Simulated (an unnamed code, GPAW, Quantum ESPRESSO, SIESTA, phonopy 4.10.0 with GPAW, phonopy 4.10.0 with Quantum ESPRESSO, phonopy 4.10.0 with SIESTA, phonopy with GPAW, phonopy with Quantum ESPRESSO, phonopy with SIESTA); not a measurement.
## InP (F-43m): frozen phonons in the unit cell

Is this structure of InP (F-43m) stable at the zone centre, and do the programs agree?

Main program and level: Quantum ESPRESSO 7.5; DFT LDA, scalar-relativistic, plane waves, JTH PAW pseudopotentials (first level).

Report form: the programs' logs are mostly left out.

The database entry behind the starting cell differs from later determinations by our own check (0.1 to 0.3 % short, probably kX units), so it need not match the best structure at ambient conditions.

## (1) The structure

Symmetry: F-43m, No. 216, cubic system. Conventional cell: a = 5.861 Å, b = 5.861 Å, c = 5.861 Å, α = 90.00°, β = 90.00°, γ = 90.00°. In has 4 P at 2.54 Å nearest. P has 4 In at 2.54 Å nearest. Farther neighbours are not listed.

## (2) A first look

A cheap run with smearing and empty bands tells whether the crystal has a gap, which sets the smearing width and the k meshes later on.

This step: DFT LDA, scalar-relativistic, plane waves, PAW; PAW set soft_1 (unnamed code).

input.yaml

```yaml
crystal:
  lattice:
    - [0.0, 2.9305, 2.9305]
    - [2.9305, 0.0, 2.9305]
    - [2.9305, 2.9305, 0.0]
  atoms:
    - { symbol: In, position: [0.0, 0.0, 0.0] }
    - { symbol: P, position: [0.25, 0.25, 0.25] }
kpoints:
  mp_grid: { grid: [6, 6, 6] }
hamiltonian:
  xc: lda
  pseudopotentials: { kind: paw, paw: { folder: soft_1 }, xc_functional: pbe }
scf:
  occupations: { method: gaussian, width: 0.1 }
output:
  forces: true
  stress: true
  eigenvalues: true
```

On the command line:

```
$ dft run input.yaml --threads 4 --pin off --max-ram 9216MiB --backend cpu --events-out ev --progress --plain --runs-dir out
```

It took 1.9 s on 4 threads of Intel Xeon at 2.50GHz (Skylake/Cascade Lake), shared host; peak memory 0.31 GiB.

Worked out from the results:

* pressure: -1.216 GPa
* volume per atom: 25.17 Å³
* gap on the k-mesh: 0.4761 eV

A gap of 0.48 eV opens on this mesh, so the crystal is taken as an insulator; the start stands at -1.2 GPa.

## (3) The level's own cell, Quantum ESPRESSO LDA

A level has its own equilibrium cell, which is sought here; levels that aren't relaxed below take the first one's cell. Plane waves with JTH PAW potentials: the basis doesn't move with the atoms and converges with the cutoff.

This step: DFT LDA, scalar-relativistic, plane waves, JTH PAW pseudopotentials (Quantum ESPRESSO 7.5).

relax.py

```python
import os
import numpy as np
from ase.io import read, write
from ase.calculators.espresso import Espresso, EspressoProfile
from ase.constraints import FixSymmetry
from ase.optimize import BFGS
from ase.filters import FrechetCellFilter

def calculator(label):
    return Espresso(profile=EspressoProfile(command='mpirun -n 4 pw.x -nk 4', pseudo_dir=os.path.abspath('pseudo')), directory=label,
                    pseudopotentials={'In': 'In.upf', 'P': 'P.upf'}, kpts=(10, 10, 10),
                    input_data=dict(ecutwfc=54.0, ecutrho=270.0, occupations='smearing', smearing='gaussian', degauss=0.002, conv_thr=1e-10,
                                    mixing_beta=0.7, electron_maxstep=200, tprnfor=True, tstress=True))

atoms = read('POSCAR')
atoms.set_constraint(FixSymmetry(atoms, symprec=1e-3))
atoms.calc = calculator('relax')
opt = BFGS(FrechetCellFilter(atoms), trajectory='relax.traj')
if not opt.run(fmax=0.002, steps=80):
    raise RuntimeError('relaxation not converged')
print('cell', atoms.cell.cellpar().round(4), 'volume per atom', round(atoms.get_volume() / len(atoms), 4))
```

POSCAR

```
In P 
 1.0000000000000000
     0.0000000000000000    2.9304999999999999    2.9304999999999999
     2.9304999999999999    0.0000000000000000    2.9304999999999999
     2.9304999999999999    2.9304999999999999    0.0000000000000000
 In  P  
   1   1
Direct
  0.0000000000000000  0.0000000000000000 -0.0000000000000000
  0.2500000000000000  0.2500000000000000  0.2500000000000000
```

On the command line:

```
$ python relax.py
```

Relaxation path:

```tsv
step	energy less that of the first step (eV)	volume (Å³)
1	0.0000	50.33
2	-0.0017	50.06
3	-0.0026	49.14
4	-0.0027	49.16
```

```tsv
conventional cell, symmetrised	before	after	change
a (Å)	5.861	5.815	-0.8 %
b (Å)	5.861	5.815	-0.8 %
c (Å)	5.861	5.815	-0.8 %
volume (Å³/atom)	25.17	24.58	-2.3 %
```

Final coordinates:

```
CELL_PARAMETERS angstrom
0.00000 2.90764 2.90764
2.90764 0.00000 2.90764
2.90764 2.90764 0.00000
ATOMIC_POSITIONS crystal
In 0.00000 0.00000 0.00000
P 0.25000 0.25000 0.25000
```

Numbers from this step:

```yaml
volume_per_atom: 24.58 Å³
```

The cutoff is raised for this step, since the stress converges more slowly than the forces and a low one would shrink the cell.

## (4) Forces on displaced atoms, Quantum ESPRESSO LDA (own cell)

At the zone centre all cells move alike, so single atoms of the unit cell are moved, by 0.02 Å along the few directions that symmetry leaves unlike.

forces.py

```python
import os
import numpy as np
from ase.io import read, write
from ase.calculators.espresso import Espresso, EspressoProfile
from glob import glob

def calculator(label):
    return Espresso(profile=EspressoProfile(command='mpirun -n 4 pw.x -nk 4', pseudo_dir=os.path.abspath('pseudo')), directory=label,
                    pseudopotentials={'In': 'In.upf', 'P': 'P.upf'}, kpts=(10, 10, 10),
                    input_data=dict(ecutwfc=40.0, ecutrho=200.0, occupations='smearing', smearing='gaussian', degauss=0.002, conv_thr=1e-10,
                                    mixing_beta=0.7, electron_maxstep=200, tprnfor=True, tstress=False))

forces = []
for name in sorted(glob('POSCAR-*')):
    atoms = read(name, format='vasp')
    atoms.calc = calculator(name.replace('POSCAR', 'disp'))
    forces.append(atoms.get_forces())
    print(name, 'energy', round(atoms.get_potential_energy(), 6), 'eV  largest force', round(float(abs(forces[-1]).max()), 5), 'eV/A', flush=True)
np.save('forces.npy', np.array(forces))
```

POSCAR

```
In P 
 1.0000000000000000
     0.0000000000000000    2.9076441999999973    2.9076442000000005
     2.9076442000000005    0.0000000000000000    2.9076442000000005
     2.9076442000000005    2.9076441999999978    0.0000000000000000
 In  P  
   1   1
Direct
  0.0000000000000000  0.0000000000000000  0.0000000000000000
  0.2500000000000000  0.2500000000000000  0.2500000000000000
```

displace.py

```python
import phonopy
from phonopy.interface.calculator import read_crystal_structure, write_supercells_with_displacements

cell, info = read_crystal_structure('POSCAR', interface_mode='vasp')
ph = phonopy.Phonopy(cell, supercell_matrix=[1, 1, 1], primitive_matrix='P')
ph.generate_displacements(distance=0.02)
write_supercells_with_displacements('vasp', ph.supercell, ph.supercells_with_displacements)
ph.save('phonopy_disp.yaml')
print(len(ph.supercells_with_displacements), 'displaced supercells of', len(ph.supercell), 'atoms')
```

On the command line:

```
$ python displace.py
$ python forces.py
```

The largest force component is 0.12 eV/Å. The forces are taken at 40 Ry, well under the cutoff of the relaxation, so they carry a larger basis error.

## (5) From forces to phonons, Quantum ESPRESSO LDA (own cell)

Forces over shifts give the constants, symmetry fills in the rest, and the drift of the forces is removed so that the acoustic modes vanish at Γ.

phonons.py

```python
import numpy as np
import phonopy

ph = phonopy.load('phonopy_disp.yaml', produce_fc=False, is_nac=False)
f = np.load('forces.npy')
ph.forces = f - f.mean(axis=1, keepdims=True)
ph.produce_force_constants()
ph.symmetrize_force_constants()
ph.run_qpoints([[0, 0, 0]])
print('THz', np.round(ph.qpoints.frequencies[0], 3))
ph.set_irreps([0, 0, 0], degeneracy_tolerance=0.05)
ph.show_irreps()
```

On the command line:

```
$ python phonons.py
```

Numbers from this step:

```
highest optical zone-centre mode (no LO-TO term) : 305.8 cm⁻¹
lowest optical zone-centre mode                  : 305.8 cm⁻¹
```

No LO-TO term; unit eigenvectors of the mass-weighted matrix. Modes at Γ, with each element's share of the kinetic energy:

```tsv
mode	frequency (cm⁻¹)	symmetry	In %	P %
1	0.0	T2	79	21
2	0.0	T2	79	21
3	0.0	T2	79	21
4	305.8	T2	21	79
5	305.8	T2	21	79
6	305.8	T2	21	79
```

Displacements in mode 4 (305.8 cm⁻¹), the largest set to 1:
```
In1  0.00  0.00 -0.27
P2   0.00  0.00  1.00
```

The lowest optical mode at Γ lies at 306 cm⁻¹.

## (6) Relaxing the cell, GPAW LDA

A level has its own equilibrium cell, which is sought here; levels that aren't relaxed below take the first one's cell. Plane waves don't move with the atoms and converge with the cutoff; the PAW setups add fixed atomic parts.

This step: DFT LDA, scalar-relativistic, plane waves, GPAW PAW setups (GPAW 26.7.0).

relax.py

```python
import os
import numpy as np
from ase.io import read, write
from gpaw import GPAW, PW, FermiDirac
from ase.constraints import FixSymmetry
from ase.optimize import BFGS
from ase.filters import FrechetCellFilter

def calculator(label):
    return GPAW(mode=PW(650), xc='LDA', kpts={'size': (10, 10, 10), 'gamma': True}, occupations=FermiDirac(0.01),
                convergence={'forces': 1e-4, 'density': 1e-7}, maxiter=200, txt=label + '.txt')

atoms = read('POSCAR')
atoms.set_constraint(FixSymmetry(atoms, symprec=1e-3))
atoms.calc = calculator('relax')
opt = BFGS(FrechetCellFilter(atoms), trajectory='relax.traj')
if not opt.run(fmax=0.002, steps=80):
    raise RuntimeError('relaxation not converged')
print('cell', atoms.cell.cellpar().round(4), 'volume per atom', round(atoms.get_volume() / len(atoms), 4))
```

POSCAR is that of step 4.

On the command line:

```
$ mpirun -n 4 gpaw python relax.py
```

Little changed from the start: no atom moved by 0.005 Å and no cell edge by 0.1 %.

Worked out from the results:

```yaml
volume_per_atom: 24.64 Å³
```

Its volume is 0.2 % above that of the first level. The cutoff is raised for this step, since the stress converges more slowly than the forces and a low one would shrink the cell.

## (7) Forces on displaced atoms, GPAW LDA (own cell)

forces.py

```python
import os
import numpy as np
from ase.io import read, write
from gpaw import GPAW, PW, FermiDirac
from glob import glob
from ase.parallel import parprint, world

def calculator(label):
    return GPAW(mode=PW(600), xc='LDA', kpts={'size': (10, 10, 10), 'gamma': True}, occupations=FermiDirac(0.01),
                convergence={'forces': 1e-4, 'density': 1e-7}, maxiter=200, txt=label + '.txt')

forces = []
for name in sorted(glob('POSCAR-*')):
    atoms = read(name, format='vasp')
    atoms.calc = calculator(name.replace('POSCAR', 'disp'))
    forces.append(atoms.get_forces())
    parprint(name, 'energy', round(atoms.get_potential_energy(), 6), 'eV  largest force', round(float(abs(forces[-1]).max()), 5), 'eV/A', flush=True)
if world.rank == 0:
    np.save('forces.npy', np.array(forces))
```

POSCAR

```
In P 
 1.0000000000000000
     0.0000000000000000    2.9099187999999994    2.9099187999999989
     2.9099187999999998    0.0000000000000000    2.9099187999999994
     2.9099187999999998    2.9099187999999994    0.0000000000000000
 In  P  
   1   1
Direct
  0.0000000000000000  0.0000000000000000 -0.0000000000000000
  0.2500000000000000  0.2500000000000000  0.2500000000000000
```

displace.py is that of step 4.

On the command line:

```
$ python displace.py
$ mpirun -n 4 gpaw python forces.py
```

Numbers from this step:

```
net force left over, by displaced cell : 0, 0 eV/Å
```

The largest force component is 0.12 eV/Å.

## (8) From forces to phonons, GPAW LDA (own cell)

phonons.py is that of step 5.

On the command line:

```
$ python phonons.py
```

Numbers from this step:

| Property | Result |
| --- | --- |
| highest optical zone-centre mode (no LO-TO term) | 304.4 cm⁻¹ |
| lowest optical zone-centre mode | 304.4 cm⁻¹ |

No LO-TO term; unit eigenvectors of the mass-weighted matrix. The modes at Γ (shares of kinetic energy by element, %):

```tsv
mode	frequency (cm⁻¹)	symmetry	In %	P %
1	0.0	T2	79	21
2	0.0	T2	79	21
3	0.0	T2	79	21
4	304.4	T2	21	79
5	304.4	T2	21	79
6	304.4	T2	21	79
```

The highest optical mode goes from 305.8 cm⁻¹ in the first level to 304.4 cm⁻¹, in a cell 0.2 % larger.

## (9) The two compared: Quantum ESPRESSO LDA JTH PAW 40 (own cell) and GPAW LDA 600 (own cell)

Modes are matched by rank at each shared wavevector, so modes of unlike symmetry can be paired where their order differs.

Worked out from the results:

```
root-mean-square difference : 1.35 cm⁻¹
largest difference          : 1.35 cm⁻¹
```

Mode numbers are those of the first run; the acoustic modes at Γ are left out. Frequencies side by side, by row:

```tsv
q (reciprocal lattice)	mode	Quantum ESPRESSO LDA JTH PAW 40 (own cell) (cm⁻¹)	GPAW LDA 600 (own cell) (cm⁻¹)
0 0 0	4	305.8	304.4
0 0 0	5	305.8	304.4
0 0 0	6	305.8	304.4
```

The largest difference on the solved modes is 1.35 cm⁻¹, 0.44 % of the first level's highest frequency.

## (10) Relaxing the cell, SIESTA LDA DZP

A level has its own equilibrium cell, which is sought here; levels that aren't relaxed below take the first one's cell. Strictly confined atomic orbitals (DZP) keep the basis small; forces then carry an error of the basis and a ripple from the real-space grid.

This step: DFT LDA, numerical atomic orbitals (DZP), PseudoDojo norm-conserving pseudopotentials converted to PSML (SIESTA 5.4.2).

relax.py

```python
import os
import numpy as np
from ase.io import read, write
from ase.units import Rydberg
from ase.calculators.siesta import Siesta
from ase.calculators.siesta.parameters import Species
from ase.constraints import FixSymmetry
from ase.optimize import BFGS
from ase.filters import FrechetCellFilter

def calculator(label):
    return Siesta(label='siesta', directory=label, command='mpirun -n 4 siesta < PREFIX.fdf > PREFIX.out', xc='PW92', basis_set='DZP',
                  energy_shift=0.005 * Rydberg, mesh_cutoff=800 * Rydberg, spin='non-polarized', pseudo_path=os.path.abspath('pseudo'), symlink_pseudos=True,
                  species=[Species(symbol=e, basis_set='DZP', pseudopotential=e + '.psml') for e in ['In', 'P']],
                  fdf_arguments={'kgrid.MonkhorstPack': ['10 0 0 0.0', '0 10 0 0.0', '0 0 10 0.0'], 'SCF.DM.Tolerance': 1e-6, 'MaxSCFIterations': 200, 'SCF.MustConverge': True,
                                 'ElectronicTemperature': '0.01 eV', 'SCF.Mixer.Weight': 0.2, 'SCF.Mixer.History': 8, 'Diag.ParallelOverK': True,
                                 'Grid.CellSampling': ['0.5 0.5 0.0', '0.5 0.0 0.5', '0.0 0.5 0.5']})

atoms = read('POSCAR')
atoms.set_constraint(FixSymmetry(atoms, symprec=1e-3))
atoms.calc = calculator('relax')
opt = BFGS(FrechetCellFilter(atoms), trajectory='relax.traj')
if not opt.run(fmax=0.002, steps=80):
    raise RuntimeError('relaxation not converged')
print('cell', atoms.cell.cellpar().round(4), 'volume per atom', round(atoms.get_volume() / len(atoms), 4))
```

POSCAR

```
In P 
 1.0000000000000000
     0.0000000000000000    2.9076441999999973    2.9076442000000005
     2.9076442000000005    0.0000000000000000    2.9076442000000005
     2.9076442000000005    2.9076441999999978    0.0000000000000000
 In  P  
   1   1
Direct
  0.0000000000000000  0.0000000000000000  0.0000000000000000
  0.2500000000000000  0.2500000000000000  0.2500000000000000
```

On the command line:

```
$ python relax.py
```

Step by step:

```tsv
step	energy less that of the first step (eV)	largest force (eV/Å)	volume (Å³)
1	0.0000	0.0003	49.16
2	-0.0005	0.0003	49.28
3	-0.0011	0.0003	49.66
```

```tsv
conventional cell, symmetrised	before	after	change
a (Å)	5.815	5.835	+0.3 %
b (Å)	5.815	5.835	+0.3 %
c (Å)	5.815	5.835	+0.3 %
volume (Å³/atom)	24.58	24.83	+1.0 %
```

The relaxed structure:

```
In P
1.0
     0.00000    2.91740    2.91740
     2.91740    0.00000    2.91740
     2.91740    2.91740    0.00000
In P
1 1
Direct
  0.00000 0.00000 0.00000
  0.25000 0.25000 0.25000
```

Worked out from the results:

| Item | Value |
| --- | --- |
| volume per atom | 24.83 Å³ |

Its volume is 1.0 % above that of the first level.

## (11) Forces on displaced atoms, SIESTA LDA DZP (own cell)

forces.py

```python
import os
import numpy as np
from ase.io import read, write
from ase.units import Rydberg
from ase.calculators.siesta import Siesta
from ase.calculators.siesta.parameters import Species
from glob import glob

def calculator(label):
    return Siesta(label='siesta', directory=label, command='mpirun -n 4 siesta < PREFIX.fdf > PREFIX.out', xc='PW92', basis_set='DZP',
                  energy_shift=0.005 * Rydberg, mesh_cutoff=800 * Rydberg, spin='non-polarized', pseudo_path=os.path.abspath('pseudo'), symlink_pseudos=True,
                  species=[Species(symbol=e, basis_set='DZP', pseudopotential=e + '.psml') for e in ['In', 'P']],
                  fdf_arguments={'kgrid.MonkhorstPack': ['10 0 0 0.0', '0 10 0 0.0', '0 0 10 0.0'], 'SCF.DM.Tolerance': 1e-6, 'MaxSCFIterations': 200, 'SCF.MustConverge': True,
                                 'ElectronicTemperature': '0.01 eV', 'SCF.Mixer.Weight': 0.2, 'SCF.Mixer.History': 8, 'Diag.ParallelOverK': True,
                                 'Grid.CellSampling': ['0.5 0.5 0.0', '0.5 0.0 0.5', '0.0 0.5 0.5']})

forces = []
for name in sorted(glob('POSCAR-*')):
    atoms = read(name, format='vasp')
    atoms.calc = calculator(name.replace('POSCAR', 'disp'))
    forces.append(atoms.get_forces())
    print(name, 'energy', round(atoms.get_potential_energy(), 6), 'eV  largest force', round(float(abs(forces[-1]).max()), 5), 'eV/A', flush=True)
np.save('forces.npy', np.array(forces))
```

POSCAR

```
In P 
 1.0000000000000000
     0.0000000000000000    2.9174030999999974    2.9174030999999987
     2.9174031000000000    0.0000000000000000    2.9174031000000000
     2.9174031000000000    2.9174030999999987    0.0000000000000000
 In  P  
   1   1
Direct
  0.0000000000000000  0.0000000000000000  0.0000000000000000
  0.2500000000000000  0.2500000000000001  0.2500000000000000
```

displace.py is that of step 7.

On the command line:

```
$ python displace.py
$ python forces.py
```

Numbers from this step:

```
net force left over, by displaced cell : 2.50e-4, 1.50e-4 eV/Å
```

The largest force component is 0.12 eV/Å.

## (12) Force constants by phonopy, SIESTA LDA DZP (own cell)

phonons.py is that of step 8.

On the command line:

```
$ python phonons.py
```

Numbers from this step:

* highest optical zone-centre mode (no LO-TO term): 313.1 cm⁻¹
* lowest optical zone-centre mode: 313.1 cm⁻¹

No LO-TO term; unit eigenvectors of the mass-weighted matrix. The modes at Γ (shares of kinetic energy by element, %):

```tsv
mode	frequency (cm⁻¹)	symmetry	In %	P %
1	0.0	T2	79	21
2	0.0	T2	79	21
3	0.0	T2	79	21
4	313.1	T2	21	79
5	313.1	T2	21	79
6	313.1	T2	21	79
```

The highest optical mode goes from 306 cm⁻¹ in the first level to 313 cm⁻¹, in a cell 1.0 % larger.

## (13) Side by side: Quantum ESPRESSO LDA JTH PAW 40 (own cell) and SIESTA LDA DZP (own cell)

Worked out from the results:

```yaml
root_mean_square_difference: 7.34 cm⁻¹
largest_difference: 7.34 cm⁻¹
```

Optical modes, paired by symmetry label. Frequencies side by side, by row:

```tsv
q (reciprocal lattice)	mode	Quantum ESPRESSO LDA JTH PAW 40 (own cell) (cm⁻¹)	SIESTA LDA DZP (own cell) (cm⁻¹)
0 0 0	4	305.8	313.1
0 0 0	5	305.8	313.1
0 0 0	6	305.8	313.1
```

The largest difference on the solved modes is 7.3 cm⁻¹, 2.4 % of the first level's highest frequency, on a mode that goes from 306 to 313 cm⁻¹.

## (14) The ladder

Results are set side by side.

Optical modes at the zone centre, no LO-TO term. Levels:

```tsv
level	volume (Å³/atom)	highest (cm⁻¹)	median (cm⁻¹)	lowest optical (cm⁻¹)	imaginary modes
Quantum ESPRESSO LDA JTH PAW 40 (own cell)	24.58	305.8	305.8	305.8	0
GPAW LDA 600 (own cell)	24.64	304.4	304.4	304.4	0
SIESTA LDA DZP (own cell)	24.83	313.1	313.1	313.1	0
```

The highest mode spans 304.4 to 313.1 cm⁻¹ over the rows.

## (15) Summary of results

```
space group after relaxation                                                : F-43m
highest and lowest optical mode, Quantum ESPRESSO LDA JTH PAW 40 (own cell) : 306 and 306 cm⁻¹
highest and lowest optical mode, GPAW LDA 600 (own cell)                    : 304 and 304 cm⁻¹
highest and lowest optical mode, SIESTA LDA DZP (own cell)                  : 313 and 313 cm⁻¹
highest optical zone-centre mode (no LO-TO term) (first level)              : 305.8 cm⁻¹
```

In words: With Quantum ESPRESSO LDA the optical modes of InP at the zone centre lie at 306 cm⁻¹, so it is stable at Γ. Without the LO-TO term the highest polar mode is the transverse one. Each in its own relaxed cell, GPAW LDA 600 misses Quantum ESPRESSO LDA JTH PAW 40 by 0.44 %, and SIESTA LDA DZP, the farthest, misses it by 2.4 % of its highest frequency (root mean square). GPAW LDA 600 (own cell) and SIESTA LDA DZP (own cell) stand 2.8 % apart by the same measure. Where modes are paired by rank, a crossing of modes can hide larger changes than these shares show. No row of the table has an imaginary mode at the zone centre; other wavevectors were not solved. No LO-TO term was added to the displaced-cell results, so polar modes near Γ lack their splitting. These are harmonic frequencies at zero temperature: anharmonic shifts and linewidths and thermal expansion are left out. The unnamed code's run uses PAW files made for PBE under another functional.

[Host names and launcher messages were left out of these logs when they were recorded.]

[Logs are printed without paths, hosts, clocks, repeated set-up lines and the standing remarks that a program may print on its own settings, such as how far it seeks lower states.]

[Hosts, paths, dates, database ids (printed as entryN), source tags and the programs' standing remarks are cut or masked in the printed files.]
